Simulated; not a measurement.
**Charge state +1 of Ga_Al in AlN (P6_3mc)**

Wanted: the geometry of Ga_Al at charge +1 in AlN (P6_3mc), and the states that it brings. We take a cell of 72 host atoms with 1 Al taken out and 1 Ga put in.

Method: plane-wave PAW DFT, r2SCAN; relaxation and single points of a defect supercell at fixed charge in a uniform background.

**1. Set-up**

The cell holds 72 atoms: 35 Al, 36 N and 1 Ga. Its edges and angles: a = 9.320 Å, b = 9.320 Å, c = 9.956 Å, α = 90.0°, β = 90.0°, γ = 120.0°. It derives from AlN (space group P6_3mc). Nearest the centre at fractional (0.444, 0.556, 0.500): Ga34 at 0.00 Å, N11 at 1.89 Å, N43 at 1.89 Å, N35 at 1.89 Å, N40 at 1.90 Å, Al9 at 3.07 Å, Al13 at 3.07 Å, Al41 at 3.07 Å. The cell carries charge +1.

As a file:

```xyz
72
Lattice="9.3196 0.0000 0.0000 -4.6598 8.0710 0.0000 0.0000 0.0000 9.9565" Properties=species:S:1:pos:R:3 pbc="T T T"
Al    1.5533    0.8968    2.4852
Al    0.0000    1.7936    4.9743
N     1.5533    0.8968    4.3848
N     0.0000    1.7936    1.8957
Al    1.5533    0.8968    7.4634
Al    0.0000    1.7936    9.9525
N     1.5533    0.8968    9.3631
N     0.0000    1.7936    6.8739
Al    0.0000    3.5871    2.4852
Al   -1.5533    4.4839    4.9743
N     0.0000    3.5871    4.3848
N    -1.5533    4.4839    1.8957
Al    0.0000    3.5871    7.4634
Al   -1.5533    4.4839    9.9525
N     0.0000    3.5871    9.3631
N    -1.5533    4.4839    6.8739
Al   -1.5533    6.2774    2.4852
Al   -3.1065    7.1742    4.9743
N    -1.5533    6.2774    4.3848
N    -3.1065    7.1742    1.8957
Al   -1.5533    6.2774    7.4634
Al   -3.1065    7.1742    9.9525
N    -1.5533    6.2774    9.3631
N    -3.1065    7.1742    6.8739
Al    4.6598    0.8968    2.4852
Al    3.1065    1.7936    4.9743
N     4.6598    0.8968    4.3848
N     3.1065    1.7936    1.8957
Al    4.6598    0.8968    7.4634
Al    3.1065    1.7936    9.9525
N     4.6598    0.8968    9.3631
N     3.1065    1.7936    6.8739
Al    3.1065    3.5871    2.4852
Ga    1.5533    4.4839    4.9743
N     3.1065    3.5871    4.3848
N     1.5533    4.4839    1.8957
Al    3.1065    3.5871    7.4634
Al    1.5533    4.4839    9.9525
N     3.1065    3.5871    9.3631
N     1.5533    4.4839    6.8739
Al    1.5533    6.2774    2.4852
Al    0.0000    7.1742    4.9743
N     1.5533    6.2774    4.3848
N     0.0000    7.1742    1.8957
Al    1.5533    6.2774    7.4634
Al    0.0000    7.1742    9.9525
N     1.5533    6.2774    9.3631
N     0.0000    7.1742    6.8739
Al    7.7663    0.8968    2.4852
Al    6.2130    1.7936    4.9743
N     7.7663    0.8968    4.3848
N     6.2130    1.7936    1.8957
Al    7.7663    0.8968    7.4634
Al    6.2130    1.7936    9.9525
N     7.7663    0.8968    9.3631
N     6.2130    1.7936    6.8739
Al    6.2130    3.5871    2.4852
Al    4.6598    4.4839    4.9743
N     6.2130    3.5871    4.3848
N     4.6598    4.4839    1.8957
Al    6.2130    3.5871    7.4634
Al    4.6598    4.4839    9.9525
N     6.2130    3.5871    9.3631
N     4.6598    4.4839    6.8739
Al    4.6598    6.2774    2.4852
Al    3.1065    7.1742    4.9743
N     4.6598    6.2774    4.3848
N     3.1065    7.1742    1.8957
Al    4.6598    6.2774    7.4634
Al    3.1065    7.1742    9.9525
N     4.6598    6.2774    9.3631
N     3.1065    7.1742    6.8739
```

Screening for the image-charge correction: ε∞ = (4.49, 4.49, 4.72), ε0 = (8.15, 8.15, 9.65), computed on the host (DFPT, PBEsol, on the r2SCAN cell), and a cell off the functional's own equilibrium shifts the ionic part.

The cell's shortest repeat is 9.3 Å.

Spin is on, and the cell's moment is fixed at 1 μB.

**2. Relaxing the atoms, r2SCAN**

Random displacements of about 0.05 Å break the site symmetry at the start, so that the relaxation can reach a distorted minimum if there is one. Forces are taken at one point at (¼, ¼, ¼). The cell holds 1 electron fewer than the neutral one, with a uniform background that keeps it neutral on the whole. The electron count is odd, so at least one spin is unpaired; this run locks the moment at 1 μB.

Contents of qp1_M1.relax/input.yaml:

```yaml
crystal:
  lattice:
    - [9.31956554, 9.0e-08, 0.0]
    - [-4.65978284, 8.07098046, 0.0]
    - [0.0, 0.0, 9.95647772]
  atoms:
    - { symbol: Al, position: [0.22222222, 0.11111111, 0.24960167] }
    - { symbol: Al, position: [0.11111111, 0.22222222, 0.49960167] }
    - { symbol: "N", position: [0.22222222, 0.11111111, 0.44039833] }
    - { symbol: "N", position: [0.11111111, 0.22222222, 0.19039833] }
    - { symbol: Al, position: [0.22222222, 0.11111111, 0.74960167] }
    - { symbol: Al, position: [0.11111111, 0.22222222, 0.99960167] }
    - { symbol: "N", position: [0.22222222, 0.11111111, 0.94039833] }
    - { symbol: "N", position: [0.11111111, 0.22222222, 0.69039833] }
    - { symbol: Al, position: [0.22222222, 0.44444444, 0.24960167] }
    - { symbol: Al, position: [0.11111111, 0.55555556, 0.49960167] }
    - { symbol: "N", position: [0.22222222, 0.44444444, 0.44039833] }
    - { symbol: "N", position: [0.11111111, 0.55555556, 0.19039833] }
    - { symbol: Al, position: [0.22222222, 0.44444444, 0.74960167] }
    - { symbol: Al, position: [0.11111111, 0.55555556, 0.99960167] }
    - { symbol: "N", position: [0.22222222, 0.44444444, 0.94039833] }
    - { symbol: "N", position: [0.11111111, 0.55555556, 0.69039833] }
    - { symbol: Al, position: [0.22222222, 0.77777778, 0.24960167] }
    - { symbol: Al, position: [0.11111111, 0.88888889, 0.49960167] }
    - { symbol: "N", position: [0.22222222, 0.77777778, 0.44039833] }
    - { symbol: "N", position: [0.11111111, 0.88888889, 0.19039833] }
    - { symbol: Al, position: [0.22222222, 0.77777778, 0.74960167] }
    - { symbol: Al, position: [0.11111111, 0.88888889, 0.99960167] }
    - { symbol: "N", position: [0.22222222, 0.77777778, 0.94039833] }
    - { symbol: "N", position: [0.11111111, 0.88888889, 0.69039833] }
    - { symbol: Al, position: [0.55555556, 0.11111111, 0.24960167] }
    - { symbol: Al, position: [0.44444444, 0.22222222, 0.49960167] }
    - { symbol: "N", position: [0.55555556, 0.11111111, 0.44039833] }
    - { symbol: "N", position: [0.44444444, 0.22222222, 0.19039833] }
    - { symbol: Al, position: [0.55555556, 0.11111111, 0.74960167] }
    - { symbol: Al, position: [0.44444444, 0.22222222, 0.99960167] }
    - { symbol: "N", position: [0.55555556, 0.11111111, 0.94039833] }
    - { symbol: "N", position: [0.44444444, 0.22222222, 0.69039833] }
    - { symbol: Al, position: [0.55555556, 0.44444444, 0.24960167] }
    - { symbol: Ga, position: [0.44444444, 0.55555556, 0.49960167] }
    - { symbol: "N", position: [0.55555556, 0.44444444, 0.44039833] }
    - { symbol: "N", position: [0.44444444, 0.55555556, 0.19039833] }
    - { symbol: Al, position: [0.55555556, 0.44444444, 0.74960167] }
    - { symbol: Al, position: [0.44444444, 0.55555556, 0.99960167] }
    - { symbol: "N", position: [0.55555556, 0.44444444, 0.94039833] }
    - { symbol: "N", position: [0.44444444, 0.55555556, 0.69039833] }
    - { symbol: Al, position: [0.55555556, 0.77777778, 0.24960167] }
    - { symbol: Al, position: [0.44444444, 0.88888889, 0.49960167] }
    - { symbol: "N", position: [0.55555556, 0.77777778, 0.44039833] }
    - { symbol: "N", position: [0.44444444, 0.88888889, 0.19039833] }
    - { symbol: Al, position: [0.55555556, 0.77777778, 0.74960167] }
    - { symbol: Al, position: [0.44444444, 0.88888889, 0.99960167] }
    - { symbol: "N", position: [0.55555556, 0.77777778, 0.94039833] }
    - { symbol: "N", position: [0.44444444, 0.88888889, 0.69039833] }
    - { symbol: Al, position: [0.88888889, 0.11111111, 0.24960167] }
    - { symbol: Al, position: [0.77777778, 0.22222222, 0.49960167] }
    - { symbol: "N", position: [0.88888889, 0.11111111, 0.44039833] }
    - { symbol: "N", position: [0.77777778, 0.22222222, 0.19039833] }
    - { symbol: Al, position: [0.88888889, 0.11111111, 0.74960167] }
    - { symbol: Al, position: [0.77777778, 0.22222222, 0.99960167] }
    - { symbol: "N", position: [0.88888889, 0.11111111, 0.94039833] }
    - { symbol: "N", position: [0.77777778, 0.22222222, 0.69039833] }
    - { symbol: Al, position: [0.88888889, 0.44444444, 0.24960167] }
    - { symbol: Al, position: [0.77777778, 0.55555556, 0.49960167] }
    - { symbol: "N", position: [0.88888889, 0.44444444, 0.44039833] }
    - { symbol: "N", position: [0.77777778, 0.55555556, 0.19039833] }
    - { symbol: Al, position: [0.88888889, 0.44444444, 0.74960167] }
    - { symbol: Al, position: [0.77777778, 0.55555556, 0.99960167] }
    - { symbol: "N", position: [0.88888889, 0.44444444, 0.94039833] }
    - { symbol: "N", position: [0.77777778, 0.55555556, 0.69039833] }
    - { symbol: Al, position: [0.88888889, 0.77777778, 0.24960167] }
    - { symbol: Al, position: [0.77777778, 0.88888889, 0.49960167] }
    - { symbol: "N", position: [0.88888889, 0.77777778, 0.44039833] }
    - { symbol: "N", position: [0.77777778, 0.88888889, 0.19039833] }
    - { symbol: Al, position: [0.88888889, 0.77777778, 0.74960167] }
    - { symbol: Al, position: [0.77777778, 0.88888889, 0.99960167] }
    - { symbol: "N", position: [0.88888889, 0.77777778, 0.94039833] }
    - { symbol: "N", position: [0.77777778, 0.88888889, 0.69039833] }
  host:
    repeats: [3, 3, 2]
    atoms:
      - { symbol: Al, position: [0.66666667, 0.33333333, 0.49920333] }
      - { symbol: Al, position: [0.33333333, 0.66666667, 0.99920333] }
      - { symbol: "N", position: [0.66666667, 0.33333333, 0.88079667] }
      - { symbol: "N", position: [0.33333333, 0.66666667, 0.38079667] }
total_charge: 1
basis:
  ecutwfc: 500
  xc_grid: 2
hamiltonian:
  xc: r2scan
  pseudopotentials: { kind: paw, paw: { folder: soft_1 } }
kpoints:
  mp_grid: { grid: [1, 1, 1], shift: [0.25, 0.25, 0.25] }
magnetization:
  spin_polarized: true
  initial_magnetization: 1
  spin_locking: { lock_magnetization: hard }
scf:
  occupations: { method: fixed }
  max_iter: 100
output:
  forces: true
  charged_corrections:
    epsilon: [4.49, 4.49, 4.72]
    static_epsilon: [8.15, 8.15, 9.65]
    defect_position: [0.444444, 0.555556, 0.499602]
relax:
  f_tol: 0.02
  max_steps: 80
  random_displacement: { amplitude: 0.05, seed: 367 }
checkpoint:
  write: "../qp1_M1.relax.run"
  compress: false
  write_wavefunctions: true
  write_every: 100000
```

Run with:

```sh
dft run input.yaml --threads 4 --pin off --max-ram 7536MiB --backend cpu --events-out ev --progress --plain --runs-dir out
```

Numbers of over 12 decimals in the logs are rounded to 6 here.

What it wrote:

```text
[... repeated set-up lines and file paths are left out, and long positions are rounded to six places ...]
Warning: This run holds its total moment fixed (magnetization.spin_locking.lock_magnetization: hard) and mixes its density by anderson or broyden (scf.mixing.algorithm, typed or taken by auto). [...]
Engine: dft, aarch64-unknown-linux-gnu
Pseudopotentials: kind: paw
Pseudopotential: Al, paw, valence charge 3, recommended cutoff 500 eV (meta_gga), soft_1/Al.paw
Pseudopotential: N, paw, valence charge 5, recommended cutoff 500 eV (meta_gga), soft_1/N.paw
Pseudopotential: Ga, paw, valence charge 13, recommended cutoff 500 eV (meta_gga), soft_1/Ga.paw
Functional definition: r2SCAN
  parameter k0 = 0.174
  parameter k1 = 0.065
  parameter a1 = 4.9479
  exchange = r2scan_x(k0 = k0, k1 = k1, a1 = a1)
  correlation = r2scan_c
Crystal: 72 atoms, lattice volume = 748.907 Å³
Basis set: ecut = 500 eV, 18913 PW (Γ), exchange–correlation on 144×144×150 points (8 copies of the dense FFT grid, shifted against one another)
Bands: 221, of which v1, the nominal top of the filled ones, is band 149 counted from 1 (148 counted from 0)
Symmetry: 1 space group operations
k-points: 1
Non-local potential: Al, projectors of the file, l = 0: 2, l = 1: 2, l = 2: 1
Non-local potential: N, projectors of the file, l = 0: 2, l = 1: 2, l = 2: 1
Non-local potential: Ga, projectors of the file, l = 0: 2, l = 1: 2, l = 2: 3, l = 3: 1
PAW form: soft (Blöchl's): semilocal exchange-correlation on the pseudo side does not see the compensation charge
PAW frozen core: Al, regenerated for the run's functional (the file was generated under x = pbe(κ = 0.804, μ = 0.219515), c = pbe(β = 0.066725))
PAW frozen core: N, regenerated for the run's functional (the file was generated under x = pbe(κ = 0.804, μ = 0.219515), c = pbe(β = 0.066725))
PAW frozen core: Ga, regenerated for the run's functional (the file was generated under x = pbe(κ = 0.804, μ = 0.219515), c = pbe(β = 0.066725))
PAW one-centre angular grid: Al, 302 points (default); XC on 160 Gauss nodes
PAW one-centre angular grid: N, 302 points (default); XC on 160 Gauss nodes
PAW one-centre angular grid: Ga, 590 points (default); XC on 160 Gauss nodes
Initial density: superposition of atomic densities (chi_scale 0.1, normalization cell, long waves kept (reshape's long-wave potential 0.23 eV rms))
Starting moments: Σ|m| = 1 μB on 72 of 72 sites
Initial wavefunctions: pseudopotential atomic-orbital guess
Functional: x = r2scan, c = r2scan; τ floored in thin density (d = 2e-4 eV/Å³)
SCF iter   1: F=—  HF=-36718.130248 eV  |F-HF|=—  |Δ(HF+E_count)|=         —  Δρ=6.97e-2 (↑6.97e-2 ↓6.88e-2)  dr2=1.73e2  dr2_τ=4.86e0  dr2_m=9.13e-2  M=1.000 μB ∫|m|=1.004 μB  β_m=1.20  ethr=3.10e-3  ⟨swp⟩=6.0  Hψ=1506  notcnv=0  defer=132
preconditioner: auto → Resta (q_TF=auto, 2.339 Å⁻¹)  ε∞=3.3  [insulator: Δε(μ)=0.109 eV  Ē_g=15.589 eV  n_scr=162 (ndim 8)  ℏωp=23.4 eV  f_vac=0.000  ε∞_Penn≈3.3]
spin=Collinear: Resta preconditioning applied to the charge; magnetization (m = ρ↑ − ρ↓) channel mixes plain (no charge-response kernel on spin).
SCF iter   2: F=—  HF=-36682.961046 eV  |F-HF|=—  |Δ(HF+E_count)|=    3.52e1  Δρ=3.60e-2 (↑3.60e-2 ↓3.58e-2)  dr2=4.68e1  dr2_τ=3.84e-1  dr2_m=6.98e-3  M=1.000 μB ∫|m|=1.144 μB  β_m=1.20  ethr=3.10e-3  ⟨swp⟩=3.0  Hψ=772  notcnv=0  defer=140  κ⁻¹=1.0e0(r=1)
SCF iter   3: F=—  HF=-36678.208772 eV  |F-HF|=—  |Δ(HF+E_count)|=    4.75e0  Δρ=1.83e-2 (↑1.77e-2 ↓1.83e-2)  dr2=6.21e0  dr2_τ=6.36e-2  dr2_m=3.14e-2  M=1.000 μB ∫|m|=1.266 μB  β_m=1.20  ethr=3.10e-3  ⟨swp⟩=3.0  Hψ=855  notcnv=0  defer=136  κ⁻¹=6.2e-2(r=2)
SCF iter   4: F=—  HF=-36678.674332 eV  |F-HF|=—  |Δ(HF+E_count)|=   4.66e-1  Δρ=1.22e-2 (↑1.22e-2 ↓1.20e-2)  dr2=2.26e0  dr2_τ=3.31e-2  dr2_m=3.30e-3  M=1.000 μB ∫|m|=1.208 μB  β_m=1.20  ethr=2.09e-3  ⟨swp⟩=2.5  Hψ=505  notcnv=0  defer=139  κ⁻¹=9.7e-3(r=3)
SCF iter   5: F=—  HF=-36678.851647 eV  |F-HF|=—  |Δ(HF+E_count)|=   1.77e-1  Δρ=5.08e-3 (↑3.21e-3 ↓5.08e-3)  dr2=4.72e-1  dr2_τ=5.28e-3  dr2_m=1.88e-2  M=1.000 μB ∫|m|=1.195 μB  β_m=1.20  ethr=7.62e-4  ⟨swp⟩=2.0  Hψ=313  notcnv=0  defer=138  κ⁻¹=7.7e-4(r=4)
SCF iter   6: F=—  HF=-36678.832711 eV  |F-HF|=—  |Δ(HF+E_count)|=   1.89e-2  Δρ=2.54e-3 (↑2.40e-3 ↓2.54e-3)  dr2=8.68e-2  dr2_τ=3.12e-3  dr2_m=6.40e-3  M=1.000 μB ∫|m|=1.178 μB  β_m=1.20  ethr=1.59e-4  ⟨swp⟩=3.0  Hψ=560  notcnv=0  defer=141  κ⁻¹=6.9e-4(r=5)
SCF iter   7: F=—  HF=-36678.862155 eV  |F-HF|=—  |Δ(HF+E_count)|=   2.94e-2  Δρ=9.16e-4 (↑8.54e-4 ↓9.16e-4)  dr2=1.24e-2  dr2_τ=2.14e-4  dr2_m=3.08e-4  M=1.000 μB ∫|m|=1.173 μB  β_m=1.20  ethr=2.92e-5  ⟨swp⟩=2.0  Hψ=568  notcnv=0  defer=141  κ⁻¹=6.0e-5(r=6)
SCF iter   8: F=—  HF=-36678.863445 eV  |F-HF|=—  |Δ(HF+E_count)|=   1.29e-3  Δρ=5.17e-4 (↑4.96e-4 ↓5.17e-4)  dr2=3.91e-3  dr2_τ=5.10e-5  dr2_m=7.34e-5  M=1.000 μB ∫|m|=1.179 μB  β_m=1.20  ethr=4.18e-6  ⟨swp⟩=2.0  Hψ=389  notcnv=0  defer=138  κ⁻¹=1.9e-5(r=7)
SCF iter   9: F=—  HF=-36678.863493 eV  |F-HF|=—  |Δ(HF+E_count)|=   4.79e-5  Δρ=1.56e-4 (↑1.44e-4 ↓1.56e-4)  dr2=4.37e-4  dr2_τ=7.11e-6  dr2_m=1.32e-5  M=1.000 μB ∫|m|=1.179 μB  β_m=1.20  ethr=1.32e-6  ⟨swp⟩=3.0  Hψ=742  notcnv=0  defer=141  κ⁻¹=5.1e-6(r=8)
[...]
relax step   5: F+E_penalty+E_count = -36681.19111482 eV  Δ(F+E_penalty+E_count) = -3.150e-9 eV  max|allowed force component| = 1.724e-2 eV/Å  Δτ_max = 0.0000 Å  (2 SCF iters, accepted)
NSCF: frozen V_eff on 1 k-points
the band table was solved once a step of the walk had ended and its energy, with any forces and stress, was formed, with the checks that follow a solve (2409 applications of the Hamiltonian). They found nothing against the state; [...]
iter 1 solved again at ethr=3.02e-12 eV; its pass at ethr=3.10e-3 eV (dr2=8.96e-9 eV) is discarded
SCF iter   1: F=—  HF=-36681.191115 eV  |F-HF|=—  |Δ(HF+E_count)|=         —  Δρ=7.11e-7 (↑7.06e-7 ↓7.11e-7)  dr2=8.95e-9  dr2_τ=1.03e-10  dr2_m=3.14e-11  M=1.000 μB ∫|m|=1.177 μB  β_m=1.20  ethr=3.02e-12  ⟨swp⟩=1.0  Hψ=1234  notcnv=0
SCF iter   2: F=-36681.191115 eV  HF=-36681.191115 eV  |F-HF|=5.68e-9  |Δ(HF+E_count)|=   4.79e-9  Δρ=5.25e-7 (↑5.25e-7 ↓5.24e-7)  dr2=4.95e-9  dr2_τ=5.50e-11  dr2_m=4.13e-12  M=1.000 μB ∫|m|=1.177 μB  ethr=3.01e-12  ⟨swp⟩=2.0  Hψ=747  notcnv=0
SCF 6 converged in 2 iterations: F = -36681.191115 eV  dr2 = 4.95e-9
NSCF: frozen V_eff on 1 k-points
the band table was solved once a step of the walk had ended and its energy, with any forces and stress, was formed, with the checks that follow a solve (1591 applications of the Hamiltonian). They found nothing against the state; [...]
SCF converged after 2 iterations
Stability not checked: this state was not tested for a lower state beside it, because the mixer in use, unlike msr1, does not test its closes by its own steps (another_mixer; see scf.mixing.algorithm and scf.lower_state_search)
Magnetization: 1.0000 μB (149.0000 up, 148.0000 down)
Absolute magnetization: 1.1802 μB (∫|ρ↑−ρ↓|, with the PAW one-centre terms)
Spin contamination: 0.0010 ħ² per cell (⟨S²⟩ above its minimum at these occupations)
Per-site moments (μB) at R_I (Å): [(0.000181063, 0.777116), (0.000156157, 0.776155), (0.018069, 0.776789), [... 69 left out ...]
Free energy (F): -36681.191115 eV
Harris-Foulkes:  -36681.191115 eV  (|F-HF|=5.68e-9)
Internal energy: -36681.191115 eV  (E = F + TS)
E sigma→0 (E₀):  -36681.191115 eV
Fermi energy:    6.704239 (↑ 6.704239, ↓ 6.681708) eV
--- Per-component energies (eV) ---
  E_band       = 360.772522
  E_kinetic    = 5746.687033
  E_local      = -9653.712839  (includes V_loc(G=0)·N_el)
  E_nonlocal   = 1472.972867
  E_hartree    = 4066.229880
  E_xc         = -3476.767448
  E_vxc        = -4253.024259  (∫ρ·V_xc dr)
  E_paw        = -23314.474543  (= ΣΔE_a)
  E_vpaw       = -1311.883625  (= ΣTr[D̂ρ^β])
  E_aug_tail   = 0.000486  (compensation charges beyond the density's cutoff)
  E_vtau       = 227.272811  (kinetic-family band-sum trace: ∫τ·v_τ [+ j·A + Jᵃ·Aᵃ] dr)
  E_ewald      = -11518.305370
  E_core_change = -3.821182  (= ΣΔE_core)
  E_smearing   = -0.000000  (= −TS)
  E_closure    = 0.000000  (closes the sum)
  E_deformation_potential = 17.312076  (in the stress; not in F)
  Σ components = -36681.191115   (vs F -36681.191115, Δ=0.00e0)
--- Forces (eV/Å), atoms counted from 1 ---
  atom   1  Al     0.00331860     0.00139362    -0.01389698
  atom   2  Al     0.00697473     0.00881398    -0.00113838
  [... 6 atoms left out ...]
  atom   9  Al    -0.00219614    -0.00322717    -0.00141049
  [... 1 atom left out ...]
  atom  11  N     -0.00001569     0.00297342    -0.00246091
  [... 1 atom left out ...]
  atom  13  Al     0.00531273     0.00660048     0.01038643
  [... 19 atoms left out ...]
  atom  33  Al     0.00077092    -0.00298229     0.00667612
  atom  34  Ga    -0.00040723     0.00055683     0.01074696
  atom  35  N     -0.00051403    -0.00825674    -0.00266981
  [... 4 atoms left out ...]
  atom  40  N     -0.00164380    -0.00416054    -0.00445674
  atom  41  Al    -0.01053974    -0.01360623    -0.00934969
  [... 1 atom left out ...]
  atom  43  N      0.00298629     0.00993471     0.00743182
  [... 1 atom left out ...]
  atom  45  Al    -0.00899170    -0.00122670    -0.00015275
  [... 27 atoms left out ...]
  max |Σ_I F_I| component: 8.43e-3 eV/Å
--- Charged-cell corrections in eV (Makov–Payne, q = +1.000 e, ε = [8.150, 8.150, 9.650]) ---
  F (periodic)     = -36681.191115  (uncorrected; the corrections below are reported, never added to it)
  E_corr1          = +0.262777  (monopole, q²α_M/2ε̄L, of the cell on which ε is isotropic)
  F Makov-Payne    = -36680.928337  (F + E_corr1; no measured alignment; for a localised charge, not one spread in a band: unchecked)
  no potential alignment in this run, which stands beside a crystal: run the host's input off dft write-host-input, and read the two finished runs by dft place-levels (neither reads a slab, a wire or a sheet, whose cell leaves a vacuum)
--- Band table (eV) ---
  k-point 0 ↑: bands = ["-8.7278", "-8.4227", "-8.3882", "-8.2971", [... 213 left out ...] "17.8357", "17.8489", "17.8834", "17.9062"]
  k-point 0 ↓: bands = ["-8.6892", "-8.3812", "-8.3525", "-8.2559", [... 213 left out ...] "17.8485", "17.8613", "17.8976", "17.9234"]
--- Relaxed structure (5 steps of the walk, 5 accepted, 0 SCFs on fresh bases) ---
  F+E_penalty+E_count = -36681.19111482 eV   max|allowed force component| = 1.724e-2 eV/Å
  atoms:
    - { symbol: Al, position: [0.221604, 0.110562, 0.249254] }
    - { symbol: Al, position: [0.109686, 0.220522, 0.499352] }
    [... 6 atoms left out ...]
    - { symbol: Al, position: [0.220968, 0.443508, 0.247992] }
    [... 1 atom left out ...]
    - { symbol: N, position: [0.216555, 0.441591, 0.438949] }
    [... 1 atom left out ...]
    - { symbol: Al, position: [0.220020, 0.443092, 0.750053] }
    [... 19 atoms left out ...]
    - { symbol: Al, position: [0.555011, 0.443641, 0.247853] }
    - { symbol: Ga, position: [0.443751, 0.555279, 0.499237] }
    - { symbol: N, position: [0.557645, 0.442021, 0.439026] }
    [... 4 atoms left out ...]
    - { symbol: N, position: [0.444461, 0.555326, 0.696372] }
    - { symbol: Al, position: [0.555493, 0.777941, 0.247895] }
    [... 1 atom left out ...]
    - { symbol: N, position: [0.557930, 0.783046, 0.438957] }
    [... 1 atom left out ...]
    - { symbol: Al, position: [0.556138, 0.779066, 0.750465] }
    [... 27 atoms left out ...]
```

Run time: 3 min. Hardware: 4 threads of Arm Neoverse V1, shared host; peak memory 2.7 GiB; 12 min of CPU time.

(Part 1 of 2 ends here.)

[Logs are printed without paths, hosts, clocks, repeated set-up lines and the standing remarks that a program may print on its own settings, such as how far it seeks lower states.]

[Hosts, paths, dates, database ids (printed as entryN), source tags and the programs' standing remarks are cut or masked in the printed files.]

[A defect's name tells the site on which it was built; relaxed atoms can leave that site.]

[For some hosts the program warned that the k-mesh of the response run may be too coarse for force constants and the static dielectric constant; such warnings are not shown here.]
